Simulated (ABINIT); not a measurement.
# Varshni and one-oscillator laws for the thermal fall of the KBr gap, extrapolated to 800 K

## What is wanted

A group using KBr as a hot window or insulating layer needs its fundamental gap as a function of temperature, in a form that fits on one line. Computed electron-phonon shifts are available at a few temperatures. The task is to turn those from 300 to 700 K into Varshni parameters, extrapolate to 800 K, and compare a one-oscillator law. The 800 K calculation is kept out of the fit.

## From phonons to the two laws

Take an electron at the conduction-band edge, coupled with strength g to a state of energy E above it by a phonon of energy ħω and occupation n. Second-order perturbation theory gives

δε = −Σ |g|² [(n + 1)/(E + ħω) + n/(E − ħω)]

The first term is phonon emission, the second absorption. The first approximation neglects ħω beside E, so that the bracket becomes (2n + 1)/E. Coupling to distant bands and the Debye–Waller term, which follows the mean square displacement, have the same factor. With the valence edge treated likewise, the gap is

E_g(T) = E_static − Σ A_j (2n_j + 1)

At T = 0 the lowering is Σ A_j. The further fall is

Δ(T) = Σ 2A_j n_j = Σ 2A_j/(exp(θ_j/T) − 1), with θ_j = ħω_j/k_B

The second approximation replaces all modes by one oscillator:

Δ = 2A/(exp(θ/T) − 1)

For x = θ/T small, exp(x) − 1 = x(1 + x/2 + x²/6 + …), and therefore

2n = 2T/θ − 1 + θ/(6T) − …

The high-temperature asymptote has slope Σ 2A_j/θ_j and cuts T = 0 at −Σ A_j.

Varshni's law is empirical. It can be written in two ways:

Δ = αT²/(T + β) = αT − αβ + αβ²/(T + β)

T²/Δ = β/α + T/α

The first shows that αβ takes the place of the zero-point lowering. The second is a straight line in T. One oscillator with high-temperature slope s = 2A/θ gives instead

T²/Δ = (1/s)[T + θ/2 + θ²/(6T) + …]

The last term makes the true curve convex, which a Varshni line can't follow.

## Working

The starting structure came from the Crystallography Open Database.

| quantity | symbol | value | unit | origin |
| --- | --- | --- | --- | --- |
| withheld temperature | T^* | 800 | K | setting of the series |
| fall at 600 K (from the table) | Δ_1 | 612 | meV | computed [1] |
| fall at 700 K (from the table) | Δ_2 | 732 | meV | computed [1] |
| zero-point lowering of the gap | Δ_ZP | 168 | meV | computed [1] |

[1] Computed: ABINIT 10.8.3, DFT LDA, scalar-relativistic, plane waves, PseudoDojo norm-conserving pseudopotentials.

With Y = T²/Δ, the fitted rows are:

Fitted rows, Y = T²/Δ; u = T less its mean, w = Y less its mean; the sums of the last two columns are S_xx and S_xy (computed: ABINIT 10.8.3, DFT LDA, scalar-relativistic, plane waves, PseudoDojo norm-conserving pseudopotentials):

| Δ (meV) | T (K) | Y (K²/meV) | u | w | u² | u·w |
| --- | --- | --- | --- | --- | --- | --- |
| 258 | 300 | 349 | −200.0 | −159.2 | 40000 | 31840 |
| 374 | 400 | 428 | −100.0 | −80.2 | 10000 | 8020 |
| 493 | 500 | 507 | 0.0 | −1.2 | 0 | 0 |
| 612 | 600 | 588 | 100.0 | 79.8 | 10000 | 7980 |
| 732 | 700 | 669 | 200.0 | 160.8 | 40000 | 32160 |
| sum | 2500 | 2541 |  |  | 100000 | 80000 |
| mean | 500.0 | 508.2 |  |  |  |  |

The least-squares slope and intercept are

b = S_xy/S_xx = 80000/100000 = 0.800 K²/meV per K

a = Ȳ − b T̄ = 508.2 − 0.800 × 500.0 = 108.2 K²/meV

The Varshni parameters follow:

α = 1/b = 1/0.800 = 1.25 meV/K

β = a/b = 108.2/0.800 = 135 K

αβ = 1.25 × 135 = 169 meV

Residuals of the line, Y less (intercept + slope × T) (arithmetic):

| T | Y | line | residual |
| --- | --- | --- | --- |
| 300 | 349 | 348.2 | 0.8 |
| 400 | 428 | 428.2 | −0.2 |
| 500 | 507 | 508.2 | −1.2 |
| 600 | 588 | 588.2 | −0.2 |
| 700 | 669 | 668.2 | 0.8 |

The residuals are positive at both ends and negative in the middle, the convexity derived above. The root of their summed squares divided by 5 − 2 = 3 is s_Y = 0.97 K²/meV.

At 800 K the Varshni line gives

Δ_V = 800²/(108.2 + 0.800 × 800) = 855 meV

The standard error of Y there is

σ_pred = 0.97 × √(1 + 1/5 + 300²/100000) = 1.4 K²/meV

Since Δ varies as 1/Y, this is about 1.6 meV in the fall. It is only a guide, because the scatter is misfit and rounding, not random error.

A straight line through the two hottest fitted rows gives

Δ_lin = 732 + (732 − 612)/(700 − 600) × (800 − 700) = 852 meV

Continued to T = 0, this line cuts the axis at about −110 meV.

For the oscillator, A is set to the computed zero-point lowering, and θ is chosen to reproduce the 700 K row:

θ = 700 × ln(1 + 2 × 168/732) = 264 K

Δ_BE = 2 × 168/(exp(264/800) − 1) = 859 meV

Rounding θ to a whole kelvin can move this result by up to 2 meV.

Two colder rows were left out of the fit, because rounding of a small fall weighs heavily on T²/Δ and Varshni's form follows the onset poorly.

Further members of the series, neither fitted nor withheld (the coldest rows) (computed: ABINIT 10.8.3, DFT LDA, scalar-relativistic, plane waves, PseudoDojo norm-conserving pseudopotentials):

| T (K) | Δ (meV) |
| --- | --- |
| 100 | 42 |
| 200 | 144 |

At 100 K Varshni's law gives about 53 meV, too much, and the oscillator about 26 meV, too little.

| quantity | this estimate | held against | unit | estimate less reference |
| --- | --- | --- | --- | --- |
| fall at 800 K, Varshni | 855 | 852 (a) | meV | +3.0 (+0.4 %) |
| the same, straight line | 852 | 852 (a) | meV | 0 (+0.0 %) |
| the same, one oscillator | 859 | 852 (a) | meV | +7.0 (+0.8 %) |
| αβ, against the computed zero-point lowering | 169 | 168 (b) | meV | +1.0 (+0.6 %) |

(a) Full calculation of the withheld temperature, by ABINIT 10.8.3, DFT LDA, scalar-relativistic, plane waves, PseudoDojo norm-conserving pseudopotentials.

(b) Full calculation, as in [1].

## Answer and its doubt

Use E_g(T) = E_g(0) − αT²/(T + β), with α = 1.25 meV/K and β = 135 K, between 300 and 800 K. At 800 K this law is 3 meV above the full calculation, about twice the guide error. The sign is that of the missing convex term: the true T²/Δ lies above the extrapolated line, so the true fall is smaller. The straight line agrees within rounding, because the curvature of Δ itself has nearly died out by 600 K.

The oscillator does worst, but it was not fitted on equal terms: its amplitude was fixed and only one row set θ. The result therefore counts against that amplitude, not against the Bose-Einstein form.

These differences test the laws against computed values only. For the real crystal the doubt is much larger: LDA electron-phonon shifts can be wrong by some tens of percent. The shifts used here are taken on the mass shell; the linearised quasiparticle equation gives only a little over half the zero-point lowering, and it breaks down at the highest temperatures. Thermal expansion is also absent, and it usually makes the measured fall larger.

## What would do better

- Fit the oscillator with both A and θ free, or use two oscillators, including the cold rows.
- Converge the shifts with the phonon mesh and the broadening. The long-range polar coupling converges slowly, and the potentials were interpolated from a 4×4×4 mesh.
- Add thermal expansion, and repeat the coupling with a method beyond LDA.
- Compare with a measured gap, keeping it distinct from the exciton line that dominates the absorption edge of KBr.

## What the hit and the misses say about KBr

The agreement of αβ with the zero-point lowering is a coincidence. If the (2n + 1) law held with Σ A_j = 168 meV, the line through the hot rows should cut T = 0 at −168 meV, raised by the θ/(6T) term by only about 20 meV for the oscillator used here. It cuts at about −110 meV. Closing the difference with that term would take a mean phonon temperature near 700 K, far too high for so soft a lattice. This is not a strict bound: in the full calculation the Fan–Migdal part (the second-order term above) and the Debye–Waller part are large and of opposite sign, and a mean weighted with both signs can fall outside the range of the phonons.

The likely cause is the first approximation. KBr is strongly polar, and its long-wavelength optical phonons couple as |g|² ∝ 1/q² to states with E = ħ²q²/2m, which can lie below ħω. With ħ²k²/2m = ħω, the factor q² of the volume element cancels the 1/q², and the two terms become

emission: ∫₀^∞ dq/(q² + k²) = π/(2k)

absorption: P∫₀^∞ dq/(q² − k²) = 0

where P denotes the principal value. This part of the shift therefore grows as n + 1, not 2n + 1, and its zero-point value is twice the A that governs its thermal fall. That argument gives the right sign; the size of the polar share is not separated here.

Varshni's αβ also exceeds the A that governs the thermal fall, but for a different reason. For equal slope and intercept, β = θ/2, and its 1/T term is αβ² = Aθ/2 where the oscillator has Aθ/6. The fit offsets this slow approach with a deeper intercept. The two excesses happen to be nearly equal in this temperature range, so αβ should not be used to estimate the zero-point lowering of KBr, nor β as a Debye temperature.

Measured cost of this study's runs, whether or not they are used above (ABINIT, LDA, KBr, 2 atoms, cutoff 36 Ha), all on 4 MPI ranks of Arm Neoverse V2, shared host:

| run | k-mesh | q-mesh | dense mesh | wall time |
| --- | --- | --- | --- | --- |
| relax cell and atoms | 4×4×4 | – | – | 24 s |
| phonons and first-order potentials by linear response | 4×4×4 | 4×4×4 | – | 7.5 min |
| electron-phonon self-energy | 32×32×32 | 4×4×4 | 32×32×32 | 2.9 min |

Each time is that of one step. Some steps read the files of earlier runs, which need not all be listed here.
